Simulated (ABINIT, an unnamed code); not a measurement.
# PbS (Galena): G0W0 on several meshes in ABINIT, part 2 of 2

How does the mesh move the gap of PbS (Galena)?

ABINIT 10.8.3; PBE and many-body steps on it, plane waves. Known limits of the many-body steps: not at the basis limit; model gap, bands may invert with spin-orbit coupling; mesh may overstate the screening; no spin-orbit coupling; coarse k mesh.

So far. Step 4 (6×6×6): The gap on the mesh goes from 0.36 eV to 0.65 eV, a correction of +0.28 eV. Step 5 (Empty states on the mesh, 4×4×4 mesh, 158 bands): On this mesh the gap is 0.362 eV.

The database entry behind the starting cell differs from later determinations by our own check (about 0.1 % short), so it need not match the best structure at ambient conditions.

### Step 7. 4×4×4

This step: G0W0 on PBE, plane waves, norm-conserving pseudopotentials.

File run.abi:

```
acell 3*1.0 Angstrom
rprim 
  0.000000000000 2.965750000000 2.965750000000
  2.965750000000 -0.000000000000 2.965750000000
  2.965750000000 2.965750000000 0.000000000000
ntypat 2
znucl 82 16
natom 2
typat 1 2
xred 
  0.000000000000 0.000000000000 0.000000000000
  0.500000000000 0.500000000000 0.500000000000
pp_dirpath "pseudos"
pseudos "Pb.upf, S.upf"
ecut 32
ngkpt 4 4 4
nshiftk 1
shiftk 0 0 0
kptopt 1
chksymbreak 0
istwfk *1
occopt 1
irdwfk 1
optdriver 4
nband 150
gwcalctyp 0
ecutsigx 32
symsigma 1
nkptgw 2
kptgw 
  0.5000000000 0.0000000000 0.0000000000
  0.0000000000 0.0000000000 0.0000000000
bdgw 
  12 17
  12 17
ecuteps 6.5
irdscr 1
ppmodel 1
indata_prefix "in"
outdata_prefix "out"
tmpdata_prefix "tmp"
```

Started as:

```
$ OMP_NUM_THREADS=1 mpirun -n 8 abinit run.abi > log
```

The program printed:

```text
.Version 10.8.3 of ABINIT. v10.8.2 released Aug 2026.

 Symmetries : space group Fm -3 m (#225); Bravais cF (face-center cubic)
[... echo of the input left out ...]
== DATASET  1 ==================================================================
-   mpi_nproc: 8, omp_nthreads: 1 (-1 if OMP is not activated)

--- !DatasetInfo
iteration_state: {dtset: 1, }
dimensions: {natom: 2, nkpt: 8, mband: 150, nsppol: 1, nspinor: 1, nspden: 1, mpw: 3071, }
cutoff_energies: {ecut:  32.0, pawecutdg:  -1.0, }
electrons: {nelect:   2.80000000E+01, charge:   0.00000000E+00, occopt:   1.00000000E+00, tsmear:   1.00000000E-02, }

 SIGMA: Calculation of the GW corrections

 Based on a program developped by R.W. Godby, V. Olevano, G. Onida, and L. Reining.
 Incorporated in ABINIT by V. Olevano, G.-M. Rignanese, and M. Torrent.
.Using double precision arithmetic ; gwpc =  8

[... cell and pseudopotentials left out ...]
--------------------------------------------------------------------------------

 ==== K-mesh for the wavefunctions ====
 Number of points in the irreducible wedge :     8
[... list of points left out ...]
 Together with 48 symmetry operations and time-reversal symmetry
 yields    64 points in the full Brillouin Zone.

 ==== Q-mesh for screening function ====
 Number of points in the irreducible wedge :     8
[... list of points left out ...]
 Together with 48 symmetry operations and time-reversal symmetry
 yields    64 points in the full Brillouin Zone.

 vcoul_init : cutoff-mode = AUXILIARY_FUNCTION
 q-points for optical limit:   1
     1)      0.000010    0.000020    0.000030
 setmesh: FFT mesh size selected  =    45x   45x   45
          total number of points  =        91125

 Number of electrons calculated from density =   28.0000; Expected =   28.0000
[...]
number of omega for Sigma on real axis              0
 max omega for Sigma on real axis  [eV]           0.00
 zcut for avoiding poles [eV]                     0.10

 EPSILON^-1 parameters (SCR file):
 dimension of the eps^-1 matrix on file            283
 dimension of the eps^-1 matrix used               283
 number of plane-waves for wavefunctions          3071
 number of bands                                   150
 number of q-points in IBZ                           8
 number of frequencies                               2
 number of real frequencies                          1
 number of imag frequencies                          1

 matrix elements of self-energy operator (all in [eV])

 Perturbative Calculation

--- !SelfEnergy_ee
iteration_state: {dtset: 1, }
kpoint     : [   0.500,    0.000,    0.000, ]
spin       : 1
KS_gap     :    0.362
QP_gap     :    0.591
Delta_QP_KS:    0.228
data: !SigmaeeData |
     Band     E0 <VxcDFT>   SigX SigC(E0)      Z dSigC/dE  Sig(E)    E-E0       E
       12   5.324 -13.032 -15.902   2.063   0.766  -0.306 -13.650  -0.618   4.706
       13   5.324 -13.032 -15.902   2.063   0.766  -0.306 -13.650  -0.618   4.706
       14   7.111 -13.948 -15.279   0.836   0.782  -0.278 -14.335  -0.387   6.724
[...]
--- !SelfEnergy_ee
iteration_state: {dtset: 1, }
kpoint     : [   0.000,    0.000,    0.000, ]
spin       : 1
KS_gap     :    7.387
QP_gap     :    8.170
Delta_QP_KS:    0.783
data: !SigmaeeData |
     Band     E0 <VxcDFT>   SigX SigC(E0)      Z dSigC/dE  Sig(E)    E-E0       E
[...]
16  12.321 -12.025  -7.002  -4.809   0.785  -0.273 -11.857   0.169  12.490
       17  12.321 -12.025  -7.002  -4.809   0.785  -0.273 -11.857   0.169  12.490

== END DATASET(S) ==============================================================
================================================================================

 -outvars: echo values of variables after computation  --------
           etotal      0.0000000000E+00
            nband         150
             nkpt           8
          spgroup         225
 [... the other variables as echoed above ...]

 Calculation completed.
```

Numbers from this step:

```
G0W0 gap on the points computed              : 0.5910 eV
starting gap on the mesh                     : 0.3621 eV
k of the valence top                         : 0.5, 0, 0
k of the conduction bottom                   : 0.5, 0, 0
Z at the valence top                         : 0.782
Z at the conduction bottom                   : 0.806
least direct G0W0 gap on the computed points : 0.5910 eV
```

Against G0W0 in ABINIT (6×6×6 mesh, 150 bands, screening to 176.9 eV, Godby-Needs plasmon pole), the gap moves by −0.056 eV.

### Step 8. Side by side

```tsv
run	mesh	bands	screening cutoff (eV)	DFT gap (eV)	gap on the mesh (eV)	direct (eV)	ε∞ used
6×6×6	6×6×6	150	176.9	0.362	0.647	0.647	31.07
4×4×4	4×4×4	150	176.9	0.362	0.591	0.591	71.22
```

### Step 9. Summary of results

* 6×6×6: 0.647 eV
* 4×4×4: 0.591 eV
* known limits: not at the basis limit; model gap, bands may invert with spin-orbit coupling; mesh may overstate the screening; no spin-orbit coupling; coarse k mesh

**Reading.** 4×4×4: −0.056 eV against 6×6×6. Bands and cutoff are finite, so the gap is not at the basis limit. The miss can reach some tenths of an eV and take either sign; the mesh is an error of its own. In the G0W0 runs levels were corrected at 2 k points alone, so a gap called «on the mesh» is the least over those, and an edge elsewhere would be missed. Where an edge is built on 6p states of lead, bismuth or thallium, scalar-relativistic gaps usually stand too wide, by a few tenths to over one eV. With atoms this heavy and so narrow a gap, spin-orbit coupling can invert the bands. These scalar-relativistic gaps are then model values, not to be set against experiment, and a spin-orbit change taken from DFT can't simply be added. The RPA ε∞ on this mesh reaches over 25; with a narrow direct gap a coarse mesh can overstate it, and the correction is then too small.

[Paths, hosts, dates, memory and timing lines, banners, echoed tables and standing remarks are left out of the program output.]

[Logs are printed without paths, hosts, clocks, repeated set-up lines and the standing remarks that a program may print on its own settings, such as how far it seeks lower states.]

[Runs of the session that timed out or met a known fault of the program may be left out.]

[Hosts, paths, dates, database ids (printed as entryN), source tags and the programs' standing remarks are cut or masked in the printed files.]

[G0W0 gaps are taken among the corrected bands and points alone; a level outside them can change the order at an edge.]

[Where the unnamed code stands beside ABINIT at settings called matched, ABINIT's density can come from a denser mesh and the files from another edition; pairs whose starting gaps differed by over 0.03 eV were left out, so agreement reads better than it is.]
